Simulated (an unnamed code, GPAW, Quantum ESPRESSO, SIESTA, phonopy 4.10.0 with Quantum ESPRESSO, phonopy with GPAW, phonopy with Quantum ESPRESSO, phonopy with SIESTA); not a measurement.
# SnTe (Fm-3m): modes at Γ in several programs

Aim: the zone-centre modes of SnTe (Fm-3m) from the forces on displaced atoms, in more than one program.

Method: DFT LDA, scalar-relativistic, plane waves, JTH PAW pseudopotentials (first level), in Quantum ESPRESSO 7.5.

The database entry behind the starting cell differs from later determinations by our own check (about 0.3 % short), so it need not match the best structure at ambient conditions.

## 1. Set-up

The structure is cubic, space group Fm-3m (No. 225). The conventional cell has a = 6.302 Å, b = 6.302 Å, c = 6.302 Å, α = 90.00°, β = 90.00°, γ = 90.00°. Nearest to Sn lie 6 Te at 3.15 Å. Nearest to Te lie 6 Sn at 3.15 Å. Farther neighbours and most contacts between anions are not listed.

## 2. A probe with smearing

A cheap run with smearing and empty bands tells whether the crystal has a gap, which sets the smearing width and the k meshes later on.

This step: DFT LDA, scalar-relativistic, plane waves, PAW; PAW set soft_1 (unnamed code).

The input, input.yaml:

```yaml
crystal:
  lattice:
    - [0.0, 3.15085, 3.15085]
    - [3.15085, 0.0, 3.15085]
    - [3.15085, 3.15085, 0.0]
  atoms:
    - { symbol: Sn, position: [0.0, 0.0, 0.0] }
    - { symbol: Te, position: [0.5, 0.5, 0.5] }
kpoints:
  mp_grid: { grid: [6, 6, 6] }
hamiltonian:
  xc: lda
  pseudopotentials: { kind: paw, paw: { folder: soft_1 }, xc_functional: pbe }
scf:
  occupations: { method: gaussian, width: 0.1 }
output:
  forces: true
  stress: true
  eigenvalues: true
```

Command:

```console
$ dft run input.yaml --threads 4 --pin off --max-ram 9216MiB --backend cpu --events-out ev --progress --plain --runs-dir out
```

Numbers of over 12 decimals in the logs are rounded to 6 here.

Output:

```text
Engine: dft, x86_64-unknown-linux-gnu
Pseudopotentials: kind: paw
Pseudopotential: Sn, paw, valence charge 14, recommended cutoff 420 eV (normal), soft_1/Sn.paw
Pseudopotential: Te, paw, valence charge 16, recommended cutoff 420 eV (normal), soft_1/Te.paw
Functional definition: SPW92
  exchange = slater_x
  correlation = pw_c
Crystal: 2 atoms, lattice volume = 62.562 Å³
Basis set: ecut = 420 eV, 1243 PW (Γ)
Bands: 19, of which v1, the nominal top of the filled ones, is band 15 counted from 1 (14 counted from 0)
Symmetry: 48 space group operations
Space group: Fm-3m (ITA 225), of the structure as read, at distance tolerance 4.0e-5 Å
k-points: 16 of 216
Non-local potential: Sn, projectors of the file, l = 0: 2, l = 1: 2, l = 2: 2, l = 3: 1
Non-local potential: Te, projectors of the file, l = 0: 2, l = 1: 2, l = 2: 2, l = 3: 1
[...]
E_ewald      = -2925.490525
  E_core_change = 1.103533  (= ΣΔE_core)
  E_smearing   = -0.001581  (= −TS)
  E_closure    = 0.000000  (closes the sum)
  Σ components = -12707.402929   (vs F -12707.402929, Δ=0.00e0)
--- Forces (eV/Å), atoms counted from 1 ---
  atom   1  Sn     0.00000000    -0.00000000     0.00000000
  atom   2  Te     0.00000000    -0.00000000    -0.00000000
  max |Σ_I F_I| component: 4.08e-29 eV/Å
--- Stress (GPa, compression-positive) ---
       -1.509574       0.000000       0.000000
        0.000000      -1.509574       0.000000
        0.000000      -0.000000      -1.509574
  P = ⅓ Tr σ = -1.5096 GPa (-15.096 kbar)
--- Band table (eV; the first three rows and the last of 16) ---
  k-point 0: bands = [... 11 lower, 4.5082, 7.2456, 7.2456, 7.2456, 12.6486, 12.6486, 12.6486, 14.1959]
  k-point 1: bands = [... 11 lower, 3.4470, 7.2910, 7.2910, 7.9375, 11.6339, 11.6339, 11.6521, 14.1378]
  k-point 2: bands = [... 11 lower, 1.8092, 7.4532, 7.4532, 8.7041, 10.2966, 10.2966, 10.3094, 15.2210]
  k-point 15: bands = [... 11 lower, 2.0803, 4.1583, 5.0369, 7.4709, 11.4331, 12.8365, 14.6801, 14.9041]
[key lines of the parts left out:]
SCF converged after 7 iterations
Free energy (F): -12707.402929 eV
Fermi energy:    9.357435 eV
```

Wall time 2.8 s (4 threads of Intel Xeon at 2.50GHz (Skylake/Cascade Lake), shared host); peak memory 0.33 GiB.

Worked out from the results:

```
pressure          : -1.510 GPa
volume per atom   : 31.28 Å³
gap on the k-mesh : 0.1056 eV
```

A gap of 0.11 eV on this mesh is too small to trust, so smearing is kept; the start stands at -1.5 GPa.

## 3. Relaxing the cell, Quantum ESPRESSO LDA

A level has its own equilibrium cell, which is sought here; levels that aren't relaxed below take the first one's cell. Plane waves with JTH PAW potentials: the basis doesn't move with the atoms and converges with the cutoff.

This step: DFT LDA, scalar-relativistic, plane waves, JTH PAW pseudopotentials (Quantum ESPRESSO 7.5).

The input, relax.py:

```python
import os
import numpy as np
from ase.io import read, write
from ase.calculators.espresso import Espresso, EspressoProfile
from ase.constraints import FixSymmetry
from ase.optimize import BFGS
from ase.filters import FrechetCellFilter

def calculator(label):
    return Espresso(profile=EspressoProfile(command='mpirun -n 4 pw.x -nk 4', pseudo_dir=os.path.abspath('pseudo')), directory=label,
                    pseudopotentials={'Sn': 'Sn.upf', 'Te': 'Te.upf'}, kpts=(10, 10, 10),
                    input_data=dict(ecutwfc=54.0, ecutrho=270.0, occupations='smearing', smearing='fd', degauss=0.00735, conv_thr=1e-10,
                                    mixing_beta=0.7, electron_maxstep=200, tprnfor=True, tstress=True))

atoms = read('POSCAR')
atoms.set_constraint(FixSymmetry(atoms, symprec=1e-3))
atoms.calc = calculator('relax')
opt = BFGS(FrechetCellFilter(atoms), trajectory='relax.traj')
if not opt.run(fmax=0.002, steps=80):
    raise RuntimeError('relaxation not converged')
print('cell', atoms.cell.cellpar().round(4), 'volume per atom', round(atoms.get_volume() / len(atoms), 4))
```

The input, POSCAR:

```
Sn Te
 1.0000000000000000
     0.0000000000000000    3.1508500000000002    3.1508500000000002
     3.1508500000000002    0.0000000000000000    3.1508500000000002
     3.1508500000000002    3.1508500000000002    0.0000000000000000
 Sn  Te 
   1   1
Direct
  0.0000000000000000  0.0000000000000000 -0.0000000000000000
  0.5000000000000000  0.5000000000000000  0.5000000000000000
```

Command:

```console
$ python relax.py
```

Output:

```text
[clock times left out]
Step          Energy          fmax
BFGS:    0   -10648.574487        0.344768
BFGS:    1   -10648.578413        0.279423
BFGS:    2   -10648.584109        0.014944
BFGS:    3   -10648.584267        0.000526
cell [ 4.4008  4.4008  4.4008 60.     60.     60.    ] volume per atom 30.1336
```

Step by step:

```csv
step,energy less that of the first step (eV),volume (Å³)
1,0.0000,62.56
2,-0.0039,62.10
3,-0.0096,60.17
4,-0.0098,60.27
```

| conventional cell, symmetrised | before | after | change |
| --- | --- | --- | --- |
| a (Å) | 6.302 | 6.224 | -1.2 % |
| b (Å) | 6.302 | 6.224 | -1.2 % |
| c (Å) | 6.302 | 6.224 | -1.2 % |
| volume (Å³/atom) | 31.28 | 30.13 | -3.7 % |

Final coordinates:

```
Sn Te
1.0
     0.00000    3.11184    3.11184
     3.11184    0.00000    3.11184
     3.11184    3.11184    0.00000
Sn Te
1 1
Direct
  0.00000 0.00000 0.00000
  0.50000 0.50000 0.50000
```

Worked out from the results:

* volume per atom: 30.13 Å³

The cutoff is raised for this step, since the stress converges more slowly than the forces and a low one would shrink the cell.

## 4. Displaced cells, Quantum ESPRESSO LDA (own cell)

At the zone centre all cells move alike, so single atoms of the unit cell are moved, by 0.02 Å along the few directions that symmetry leaves unlike.

The input, forces.py:

```python
import os
import numpy as np
from ase.io import read, write
from ase.calculators.espresso import Espresso, EspressoProfile
from glob import glob

def calculator(label):
    return Espresso(profile=EspressoProfile(command='mpirun -n 4 pw.x -nk 4', pseudo_dir=os.path.abspath('pseudo')), directory=label,
                    pseudopotentials={'Sn': 'Sn.upf', 'Te': 'Te.upf'}, kpts=(10, 10, 10),
                    input_data=dict(ecutwfc=40.0, ecutrho=200.0, occupations='smearing', smearing='fd', degauss=0.00735, conv_thr=1e-10,
                                    mixing_beta=0.7, electron_maxstep=200, tprnfor=True, tstress=False))

forces = []
for name in sorted(glob('POSCAR-*')):
    atoms = read(name, format='vasp')
    atoms.calc = calculator(name.replace('POSCAR', 'disp'))
    forces.append(atoms.get_forces())
    print(name, 'energy', round(atoms.get_potential_energy(), 6), 'eV  largest force', round(float(abs(forces[-1]).max()), 5), 'eV/A', flush=True)
np.save('forces.npy', np.array(forces))
```

The input, POSCAR:

```
Sn Te
 1.0000000000000000
     0.0000000000000000    3.1118383999999994    3.1118384000000012
     3.1118384000000008    0.0000000000000000    3.1118384000000008
     3.1118384000000008    3.1118383999999990    0.0000000000000000
 Sn  Te 
   1   1
Direct
  0.0000000000000000  0.0000000000000000  0.0000000000000000
  0.4999999999999998  0.5000000000000001  0.4999999999999999
```

The input, displace.py:

```python
import phonopy
from phonopy.interface.calculator import read_crystal_structure, write_supercells_with_displacements

cell, info = read_crystal_structure('POSCAR', interface_mode='vasp')
ph = phonopy.Phonopy(cell, supercell_matrix=[1, 1, 1], primitive_matrix='P')
ph.generate_displacements(distance=0.02)
write_supercells_with_displacements('vasp', ph.supercell, ph.supercells_with_displacements)
ph.save('phonopy_disp.yaml')
print(len(ph.supercells_with_displacements), 'displaced supercells of', len(ph.supercell), 'atoms')
```

Command:

```console
$ python displace.py
$ python forces.py
```

Output:

```text
POSCAR-001 energy -10648.566215 eV  largest force 0.00396 eV/A
POSCAR-002 energy -10648.566215 eV  largest force 0.00397 eV/A
```

The largest force component is 0.0040 eV/Å; forces this small want a tight SCF. The forces are taken at 40 Ry, well under the cutoff of the relaxation, so they carry a larger basis error.

## 5. Force constants by phonopy, Quantum ESPRESSO LDA (own cell)

Forces over shifts give the constants, symmetry fills in the rest, and the drift of the forces is removed so that the acoustic modes vanish at Γ.

The input, phonons.py:

```python
import numpy as np
import phonopy

ph = phonopy.load('phonopy_disp.yaml', produce_fc=False, is_nac=False)
f = np.load('forces.npy')
ph.forces = f - f.mean(axis=1, keepdims=True)
ph.produce_force_constants()
ph.symmetrize_force_constants()
ph.run_qpoints([[0, 0, 0]])
print('THz', np.round(ph.qpoints.frequencies[0], 3))
ph.set_irreps([0, 0, 0], degeneracy_tolerance=0.05)
ph.show_irreps()
```

Command:

```console
$ python phonons.py
```

Output:

```text
THz [-0.     0.     0.     1.056  1.056  1.056]

-------------------------------
  Irreducible representations
-------------------------------
q-point: [0. 0. 0.]
Point group: m-3m
Point group at q-point: m-3m

Original rotation matrices:

     1         2         3         4         5         6
 --------  --------  --------  --------  --------  --------
  1  0  0  -1  0  0   1  1  1  -1 -1 -1   0  1  0   0 -1  0
  0  1  0   0 -1  0   0  0 -1   0  0  1   1  0  0  -1  0  0
  0  0  1   0  0 -1  -1  0  0   1  0  0  -1 -1 -1   1  1  1

     7         8         9        10        11        12
 --------  --------  --------  --------  --------  --------
  0  0 -1   0  0  1  -1 -1 -1   1  1  1   0 -1  0   0  1  0
  1  1  1  -1 -1 -1   0  0  1   0  0 -1  -1  0  0   1  0  0
  0 -1  0   0  1  0   0  1  0   0 -1  0   0  0 -1   0  0  1

    13        14        15        16        17        18
 --------  --------  --------  --------  --------  --------
  0  0  1   0  0 -1  -1  0  0   1  0  0   0  0  1   0  0 -1
 -1 -1 -1   1  1  1   0 -1  0   0  1  0   1  0  0  -1  0  0
  1  0  0  -1  0  0   1  1  1  -1 -1 -1   0  1  0   0 -1  0

    19        20        21        22        23        24
 --------  --------  --------  --------  --------  --------
 -1  0  0   1  0  0  -1 -1 -1   1  1  1   0 -1  0   0  1  0
  1  1  1  -1 -1 -1   0  1  0   0 -1  0   0  0 -1   0  0  1
  0  0 -1   0  0  1   1  0  0  -1  0  0   1  1  1  -1 -1 -1

    25        26        27        28        29        30
 --------  --------  --------  --------  --------  --------
  0  1  0   0 -1  0   0  0 -1   0  0  1   1  0  0  -1  0  0
 -1 -1 -1   1  1  1   0 -1  0   0  1  0   0  0  1   0  0 -1
  0  0  1   0  0 -1  -1  0  0   1  0  0  -1 -1 -1   1  1  1

    31        32        33        34        35        36
 --------  --------  --------  --------  --------  --------
  1  1  1  -1 -1 -1   0  1  0   0 -1  0   0  0 -1   0  0  1
[...]
37        38        39        40        41        42
 --------  --------  --------  --------  --------  --------
[...]
43        44        45        46        47        48
 --------  --------  --------  --------  --------  --------
[...]
Transformation matrix:

 0.000  0.500  0.500
 0.500  0.000  0.500
 0.500  0.500  0.000

Rotation matrices after transformation matrix:

     E         i        C4        S4       C4^2       sgh
 --------  --------  --------  --------  --------  --------
[...]
C4        S4       C4^2       sgh       C2        sgd
 --------  --------  --------  --------  --------  --------
[...]
C4^2       sgh       C2        sgd       C3        S6
 --------  --------  --------  --------  --------  --------
[...]
C2        sgd       C3        S6        C4        S4
 --------  --------  --------  --------  --------  --------
[...]
C3        S6        C2        sgd       C3        S6
 --------  --------  --------  --------  --------  --------
[...]
C4        S4        C3        S6        C4        S4
 --------  --------  --------  --------  --------  --------
[...]
0  1  0   0 -1  0   0  0  1   0  0 -1   0  0  1   0  0 -1
  1  0  0  -1  0  0   1  0  0  -1  0  0   0 -1  0   0  1  0

    C3        S6        C2        sgd       C3        S6
 --------  --------  --------  --------  --------  --------
  0 -1  0   0  1  0  -1  0  0   1  0  0   0 -1  0   0  1  0
  0  0  1   0  0 -1   0  0  1   0  0 -1   0  0 -1   0  0  1
 -1  0  0   1  0  0   0  1  0   0 -1  0   1  0  0  -1  0  0

    C2        sgd       C3        S6        C4        S4
 --------  --------  --------  --------  --------  --------
 -1  0  0   1  0  0   0  1  0   0 -1  0   1  0  0  -1  0  0
  0  0 -1   0  0  1   0  0 -1   0  0  1   0  0 -1   0  0  1
  0 -1  0   0  1  0  -1  0  0   1  0  0   0  1  0   0 -1  0

Character table:

  1 (  -0.000): T1u
    ( 3,   0.0) ( 3, 180.0) ( 1,   0.0) ( 1, 180.0) ( 1, 180.0) ( 1,   0.0)
    ( 1,   0.0) ( 1, 180.0) ( 1, 180.0) ( 1,   0.0) ( 1, 180.0) ( 1,   0.0)
    ( 1, 180.0) ( 1,   0.0) ( 1, 180.0) ( 1,   0.0) ( 0,   0.0) ( 0,   0.0)
    ( 1, 180.0) ( 1,   0.0) ( 0,   0.0) ( 0,   0.0) ( 1,   0.0) ( 1, 180.0)
    ( 0,   0.0) ( 0,   0.0) ( 1, 180.0) ( 1,   0.0) ( 0,   0.0) ( 0,   0.0)
    ( 1,   0.0) ( 1, 180.0) ( 0,   0.0) ( 0,   0.0) ( 1,   0.0) ( 1, 180.0)
    ( 0,   0.0) ( 0,   0.0) ( 1, 180.0) ( 1,   0.0) ( 0,   0.0) ( 0,   0.0)
    ( 1, 180.0) ( 1,   0.0) ( 0,   0.0) ( 0,   0.0) ( 1,   0.0) ( 1, 180.0)

  4 (   1.056): T1u
    ( 3,   0.0) ( 3, 180.0) ( 1,   0.0) ( 1, 180.0) ( 1, 180.0) ( 1,   0.0)
    ( 1,   0.0) ( 1, 180.0) ( 1, 180.0) ( 1,   0.0) ( 1, 180.0) ( 1,   0.0)
    ( 1, 180.0) ( 1,   0.0) ( 1, 180.0) ( 1,   0.0) ( 0,   0.0) ( 0,   0.0)
    ( 1, 180.0) ( 1,   0.0) ( 0,   0.0) ( 0,   0.0) ( 1,   0.0) ( 1, 180.0)
    ( 0,   0.0) ( 0,   0.0) ( 1, 180.0) ( 1,   0.0) ( 0,   0.0) ( 0,   0.0)
    ( 1,   0.0) ( 1, 180.0) ( 0,   0.0) ( 0,   0.0) ( 1,   0.0) ( 1, 180.0)
    ( 0,   0.0) ( 0,   0.0) ( 1, 180.0) ( 1,   0.0) ( 0,   0.0) ( 0,   0.0)
    ( 1, 180.0) ( 1,   0.0) ( 0,   0.0) ( 0,   0.0) ( 1,   0.0) ( 1, 180.0)
```

Worked out from the results:

```yaml
highest_optical_zone_centre_mode_no_lo_to_term: 35.21 cm⁻¹
lowest_optical_zone_centre_mode: 35.21 cm⁻¹
```

No LO-TO term; unit eigenvectors of the mass-weighted matrix. The modes at Γ (shares of kinetic energy by element, %):

```
mode  frequency (cm⁻¹)  symmetry  Sn %  Te %
   1               0.0       T1u    48    52
   2               0.0       T1u    48    52
   3               0.0       T1u    48    52
   4              35.2       T1u    52    48
   5              35.2       T1u    52    48
   6              35.2       T1u    52    48
```

Displacements in mode 4 (35.2 cm⁻¹), the largest set to 1:
```
Sn1  0.00  0.00  1.00
Te2  0.00  0.00 -0.93
```

The lowest optical mode at Γ lies at 35 cm⁻¹.

## 6. The level's own cell, GPAW LDA

A level has its own equilibrium cell, which is sought here; levels that aren't relaxed below take the first one's cell. Plane waves don't move with the atoms and converge with the cutoff; the PAW setups add fixed atomic parts.

This step: DFT LDA, scalar-relativistic, plane waves, GPAW PAW setups (GPAW 26.7.0).

The input, relax.py:

```python
import os
import numpy as np
from ase.io import read, write
from gpaw import GPAW, PW, FermiDirac
from ase.constraints import FixSymmetry
from ase.optimize import BFGS
from ase.filters import FrechetCellFilter

def calculator(label):
    return GPAW(mode=PW(650), xc='LDA', kpts={'size': (10, 10, 10), 'gamma': True}, occupations=FermiDirac(0.1),
                convergence={'forces': 1e-4, 'density': 1e-7}, maxiter=200, txt=label + '.txt')

atoms = read('POSCAR')
atoms.set_constraint(FixSymmetry(atoms, symprec=1e-3))
atoms.calc = calculator('relax')
opt = BFGS(FrechetCellFilter(atoms), trajectory='relax.traj')
if not opt.run(fmax=0.002, steps=80):
    raise RuntimeError('relaxation not converged')
print('cell', atoms.cell.cellpar().round(4), 'volume per atom', round(atoms.get_volume() / len(atoms), 4))
```

POSCAR is that of step 4.

Command:

```console
$ mpirun -n 4 gpaw python relax.py
```

Output:

```text
[clock times left out]
Step          Energy          fmax
BFGS:    0       -9.144430        0.004687
BFGS:    1       -9.144431        0.003733
BFGS:    2       -9.144432        0.000002
cell [ 4.4001  4.4001  4.4001 60.     60.     60.    ] volume per atom 30.1187
cell [ 4.4001  4.4001  4.4001 60.     60.     60.    ] volume per atom 30.1187
cell [ 4.4001  4.4001  4.4001 60.     60.     60.    ] volume per atom 30.1187
cell [ 4.4001  4.4001  4.4001 60.     60.     60.    ] volume per atom 30.1187
```

Little changed from the start: no atom moved by 0.005 Å and no cell edge by 0.1 %.

Worked out from the results:

```yaml
volume_per_atom: 30.12 Å³
```

Its volume is that of the first level within 0.05 %. The cutoff is raised for this step, since the stress converges more slowly than the forces and a low one would shrink the cell.

## 7. Forces on displaced atoms, GPAW LDA (own cell)

The input, forces.py:

```python
import os
import numpy as np
from ase.io import read, write
from gpaw import GPAW, PW, FermiDirac
from glob import glob
from ase.parallel import parprint, world

def calculator(label):
    return GPAW(mode=PW(600), xc='LDA', kpts={'size': (10, 10, 10), 'gamma': True}, occupations=FermiDirac(0.1),
                convergence={'forces': 1e-4, 'density': 1e-7}, maxiter=200, txt=label + '.txt')

forces = []
for name in sorted(glob('POSCAR-*')):
    atoms = read(name, format='vasp')
    atoms.calc = calculator(name.replace('POSCAR', 'disp'))
    forces.append(atoms.get_forces())
    parprint(name, 'energy', round(atoms.get_potential_energy(), 6), 'eV  largest force', round(float(abs(forces[-1]).max()), 5), 'eV/A', flush=True)
if world.rank == 0:
    np.save('forces.npy', np.array(forces))
```

The input, POSCAR:

```
Sn Te
 1.0000000000000000
     0.0000000000000000    3.1113267000000011    3.1113267000000016
     3.1113267000000011    0.0000000000000000    3.1113267000000011
     3.1113267000000011    3.1113267000000016    0.0000000000000000
 Sn  Te 
   1   1
Direct
  0.0000000000000000  0.0000000000000000  0.0000000000000000
  0.4999999999999999  0.5000000000000000  0.5000000000000000
```

displace.py is that of step 4.

Command:

```console
$ python displace.py
$ mpirun -n 4 gpaw python forces.py
```

Output:

```text
POSCAR-001 energy -9.141188 eV  largest force 0.00326 eV/A
POSCAR-002 energy -9.141188 eV  largest force 0.00326 eV/A
```

Worked out from the results:

```
net force left over, by displaced cell : 0, 0 eV/Å
```

The largest force component is 0.0033 eV/Å; forces this small want a tight SCF.

[end of part 1 of 2]

[Host names and launcher messages were left out of these logs when they were recorded.]

[Logs are printed without paths, hosts, clocks, repeated set-up lines and the standing remarks that a program may print on its own settings, such as how far it seeks lower states.]

[Hosts, paths, dates, database ids (printed as entryN), source tags and the programs' standing remarks are cut or masked in the printed files.]
